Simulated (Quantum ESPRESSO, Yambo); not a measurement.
# A GW chain in Yambo: TlBr (Pm-3m), part 3 of 3

Aim: the G0W0 gap of TlBr (Pm-3m) on PBE, step by step.

Quantum ESPRESSO 7.5 and Yambo 5.3.0; PBE and many-body steps on it, plane waves. Known limits of the many-body steps: not at the basis limit; exchange with frozen shells missing; no spin-orbit coupling; coarse k mesh.

So far. Step 3 (Bands along the symmetry lines): The gap is 1.863 eV, as in the run before at this level. Step 4 (Empty states on the mesh, 4×4×4 mesh, 175 bands): On this mesh the gap is 1.863 eV.

## Step 6: Screening and self-energy, 4×4×4 mesh, 175 bands, screening to 142.9 eV

G0W0 replaces the xc potential by the self-energy, built once from these orbitals. Only a window of levels is corrected, while the sums run over the empty bands that the input names.

This step: G0W0 on PBE, plane waves, norm-conserving pseudopotentials.

Contents of gw1.in:

```
HF_and_locXC
gw0
dyson
ppa
em1d
rim_cut
RandQpts= 1000000
RandGvec= 1 RL
EXXRLvcs= 54 Ry
VXCRLvcs= 216 Ry
Chimod= "HARTREE"
% BndsRnXp
 1 | 175 |
%
NGsBlkXp= 10.5 Ry
% LongDrXp
 1 | 1 | 1 |
%
% GbndRnge
 1 | 175 |
%
DysSolver= "n"
ExtendOut
PPAPntXp= 27.21138 eV
% QPkrange
 3 | 3 | 9 | 12 |
 1 | 1 | 9 | 12 |
%
```

Started as:

```sh
$ OMP_NUM_THREADS=1 mpirun -n 4 yambo -F gw1.in -J gw1 -C gw1 > gw1.log
```

Output:

```text
 Yambo, version 5.3.0

 [02] CORE Variables Setup
 =========================

  [... cell, symmetries and grids as in the set-up ...]

  [02.05] Energies & Occupations
  ==============================

  [X] === General ===
  [X] Electronic Temperature                        :  0.000000  0.000000 [eV K]
  [X] Bosonic    Temperature                        :  0.000000  0.000000 [eV K]
  [X] Finite Temperature mode                       : no
  [X] El. density                                   :  0.31723E+24 [cm-3]
  [X] Fermi Level                                   :  5.326677 [eV]

  [X] === Gaps and Widths ===
  [X] Conduction Band Min                           :  1.863174 [eV]
  [X] Valence Band Max                              :  0.000000 [eV]
  [X] Filled Bands                                  :  10
  [X] Empty Bands                                   :   11  175
  [X] Direct Gap                                    :  1.863174 [eV]
  [X] Direct Gap localized at k                     :  3
  [X] Indirect Gap                                  :  1.863174 [eV]
  [X] Indirect Gap between kpts                     :  3  3
  [X] Last valence band width                       :  1.915183 [eV]
  [X] 1st conduction band width                     :  5.157283 [eV]

 [03] Transferred momenta grid and indexing
 ==========================================

 IBZ Q-points                                      :  10
 BZ  Q-points                                      :   64

 K/Q-points units:
 rlu = crystal or reduced units; cc = cartesian coordinates; iku = interal k-units

 Q [ 1]         [rlu]:  0.000000  0.000000  0.000000
 Q [ 2]         [rlu]:  0.000000  0.000000  0.250000
 Q [ 3]         [rlu]:  0.000000  0.000000 -0.500000
 Q [ 4]         [rlu]:  0.000000  0.250000  0.250000
 Q [ 5]         [rlu]:  0.000000  0.250000 -0.500000
 Q [ 6]         [rlu]:  0.000000 -0.500000 -0.500000
 Q [ 7]         [rlu]:  0.250000  0.250000  0.250000
 Q [ 8]         [rlu]:  0.250000  0.250000 -0.500000
 Q [ 9]         [rlu]:  0.250000 -0.500000 -0.500000
 Q [10]         [rlu]: -0.500000 -0.500000 -0.500000

 [04] Coloumb potential Random Integration (RIM)
 ===============================================

  [04.01] RIM initialization
  ==========================

  * Diagonal components only detected *

  8 x (sBL volume)        :  0.072879 [a.u.]
  sBZ random points       :  1000000
  Points outside the sBZ  :   7992674
  RL volume               :  0.583034 [a.u.]
  Integrated volume       :  0.583568 [a.u.]

  [04.02] RIM integrals
  =====================

  Gamma point sphere radius             :  0.075768 [a.u.]
  Points outside the sphere             :   799758
  [Int_sBZ(q=0) 1/q^2]*(Vol_sBZ)^(-1/3) =:  7.677921
                                 should be <:  7.795600

  Summary of Coulomb integrals for non-metallic bands |Q|[au] RIM/Bare

  Q [1] 0.100000E-4 0.984904 * Q [2] 0.208852 1.050352
  Q [4] 0.295361 1.048056 * Q [7] 0.361742 1.034451
  Q [3] 0.417703 1.019613 * Q [5] 0.467007 1.017752
  Q [8] 0.511580 1.015471 * Q [6] 0.590722 1.012155
  Q [9] 0.626555 1.010963 * Q [10] 0.723483 1.008585

 [05] Dipoles
 ============

  [05.01] Setup: observables and procedures
  =========================================

 [06] Dynamic Dielectric Matrix (PPA)
 ====================================

 [WR./gw1//ndb.pp]---------------------------------------------------------------
  Brillouin Zone Q/K grids (IBZ/BZ)                :   10   64   10   64
  RL vectors                                       :   3695 [WF]
  Coulomb cutoff potential                         : none
  Electronic Temperature                           :  0.000000 [K]
  Bosonic    Temperature                           :  0.000000 [K]
  PPA    diel. fun.  energies                      : Perdew, Burke & Ernzerhof(X)+Perdew, Burke & Ernzerhof(C)
  wavefunctions                                    : Perdew, Burke & Ernzerhof(X)+Perdew, Burke & Ernzerhof(C)
  Global Gauge                                     : length
  X matrix size                                    :  257
  X band range                                     :    1  175
  X e/h energy range                               : -1.000000 -1.000000 [eV]
  X Time ordering                                  : R
  X Hxc Kernel                                     : HARTREE
  X Drude frequency                                :  0.000000  0.000000
  X poles                                          :  100.0000 [o/o]
  RL vectors in the sum                            :   3695
  [r,Vnl] included                                 : yes
  Field direction                                  :  0.577350E-5  0.577350E-5  0.577350E-5
  BZ energy Double Grid                            : no
  BZ energy DbGd points                            : 0
  BZ Q point size factor                           : -1.000000
  X Optical Averaged directions                    : none

 [07] Local Exchange-Correlation + Non-Local Fock
 ================================================

 [VXC] Plane waves :  22887
 [EXS] Plane waves :  2945

 QP @ state[ 1 ] K range:  1  1
 QP @ state[ 1 ] b range:   9  12
 QP @ state[ 2 ] K range:  3  3
 QP @ state[ 2 ] b range:   9  12

 [xc] Functional : Perdew, Burke & Ernzerhof(X)+Perdew, Burke & Ernzerhof(C)
 [xc] LIBXC used to calculate xc functional
  PP Number of Atomic Species                      :  2
  NLCC RL compoments                               :  22887
  PP Number of Atomic Species                      :  2
  NLCC RL compoments                               :  22887

 [xc] E_xc :  -9.261713 [Ha]
      E_xc :  -18.52343 [Ry]

  Local XC kind (lXC) : Perdew, Burke & Ernzerhof(X)+Perdew, Burke & Ernzerhof(C)
  Non-Local XC kind (nlXC) : Hartree-Fock

  Corrections @ K [1] :  [eV]
 <9|nlXC|9> = -16.00609  0.43689E-17 <9|lXC|9> = -12.37928 -0.47204E-16
 <10|nlXC|10> = -16.00613  0.12966E-16 <10|lXC|10> = -12.37928 -0.94408E-16
 <11|nlXC|11> = -3.671620  0.84235E-18 <11|lXC|11> = -8.095844  0.23602E-16
 <12|nlXC|12> = -3.671620  0.13907E-17 <12|lXC|12> = -8.095844  0.000000

  Corrections @ K [3] :  [eV]
 <9|nlXC|9> = -16.40701  0.62527E-17 <9|lXC|9> = -13.03932  0.14161E-15
 <10|nlXC|10> = -15.67724 -0.60820E-17 <10|lXC|10> = -13.33742  0.70806E-16
 <11|nlXC|11> = -5.861736  0.40756E-17 <11|lXC|11> = -8.630644 -0.14161E-15
 <12|nlXC|12> = -5.883077  0.59760E-18 <12|lXC|12> = -9.444452 -0.94408E-16

 [08] Dyson equation: Newton solver
 ==================================

  [08.01] G0W0 (W PPA)
  ====================

  [  GW  ] Bands range     :    1  175
  [GW/PPA] G damping       :  0.100000 [eV]

  QP @ state[ 1 ] K range:  1  1
  QP @ state[ 1 ] b range:   9  12
  QP @ state[ 2 ] K range:  3  3
  QP @ state[ 2 ] b range:   9  12

   Sc/G bands                                       :    1  175
   Sc/G damping                                     :  0.100000 ev
   Sc bands terminator                              : no
   Sx RL components                                 :  2945

   QP @ state[ 1 ] K range                          :  1  1
   QP @ state[ 1 ] b range                          :   9  12
   QP @ state[ 2 ] K range                          :  3  3
   QP @ state[ 2 ] b range                          :   9  12
   GF energies kind                                 : Perdew, Burke & Ernzerhof(X)+Perdew, Burke & Ernzerhof(C)
   GF WF`s kind                                     : Perdew, Burke & Ernzerhof(X)+Perdew, Burke & Ernzerhof(C)
   Xs energies kind                                 : Perdew, Burke & Ernzerhof(X)+Perdew, Burke & Ernzerhof(C)
   Xs WF`s kind                                     : Perdew, Burke & Ernzerhof(X)+Perdew, Burke & Ernzerhof(C)

 [11] Game Over & Game summary
```

This step gave:

```
G0W0 gap on the points computed              : 2.844 eV
starting gap on the mesh                     : 1.863 eV
k of the valence top                         : 0, 0, -0.5
k of the conduction bottom                   : 0, 0, -0.5
least direct G0W0 gap on the computed points : 2.844 eV
Z at the valence top                         : 0.8059
Z at the conduction bottom                   : 0.8314
```

The gap on the mesh goes from 1.86 eV to 2.84 eV, a correction of +0.98 eV.

Limits: finite bands, cutoff and mesh; exchange with frozen shells missing; no spin-orbit coupling; coarse k mesh. v1 is the top filled band, c1 the lowest empty one. The levels before and after the correction (eV, zero at the valence-band top of each column):

```csv
,conduction bottom,valence top
Kohn-Sham,1.86,0.00
G0W0,2.84,0.00
```

```csv
,level,energy (eV)
Kohn-Sham,(0 0 -0.5) v2,-0.799
Kohn-Sham,(0 0 -0.5) v1,0.000
Kohn-Sham,(0 0 -0.5) c1,1.863
Kohn-Sham,(0 0 -0.5) c2,5.773
G0W0,(0 0 -0.5) v2,-0.709
G0W0,(0 0 -0.5) v1,0.000
G0W0,(0 0 -0.5) c1,2.844
G0W0,(0 0 -0.5) c2,6.945
```

## Step 7: Where the time went

Times are wall times on the hardware named with each run, good to a factor of about two.

```csv
step,time,memory (GiB)
ground state,4.2 s,0.23
bands along the symmetry lines,3.1 s,0.2
empty states on the mesh,14 s,0.36
```

## Step 8: What came out

| Item | Value |
| --- | --- |
| PBE gap | 1.86 eV, direct |
| G0W0 gap on the mesh | 2.84 eV |
| GW settings | 4×4×4 mesh, 175 bands, screening to 142.9 eV, Godby-Needs plasmon pole |
| known limits | not at the basis limit; exchange with frozen shells missing; no spin-orbit coupling; coarse k mesh |

G0W0 moves the gap on the mesh from 1.86 eV to 2.84 eV (+0.98 eV), with Z of 0.81 and 0.83 at the edges. Only 2 of the mesh's irreducible points were corrected, so a valley elsewhere could overtake. The dearest step here is «screening and self-energy». Bands and cutoff are finite, so the gap is not at the basis limit. The miss can reach some tenths of an eV and take either sign; the mesh is an error of its own. In the G0W0 run levels were corrected at 2 k points alone, so a gap called «on the mesh» is the least over those, and an edge elsewhere would be missed. The 4×4×4 mesh is coarse for this cell, which bears on the long-range parts of exchange and screening. Where an edge is built on 6p states of lead, bismuth or thallium, scalar-relativistic gaps usually stand too wide, by a few tenths to over one eV. The norm-conserving file of at least one element keeps a d shell over frozen s and p shells of the same row. Exchange with those shells is missing from the self-energy, an error of 0.3 to 0.9 eV in cases checked, whose sign depends on which edge lies on those atoms. The many-body steps are scalar-relativistic: spin-orbit coupling is not in them.

[Paths, hosts, dates, memory and timing lines, banners, echoed tables and standing remarks are left out of the program output.]

[Logs are printed without paths, hosts, clocks, repeated set-up lines and the standing remarks that a program may print on its own settings, such as how far it seeks lower states.]

[Runs of the session that timed out or met a known fault of the program may be left out.]

[Hosts, paths, dates, database ids (printed as entryN), source tags and the programs' standing remarks are cut or masked in the printed files.]
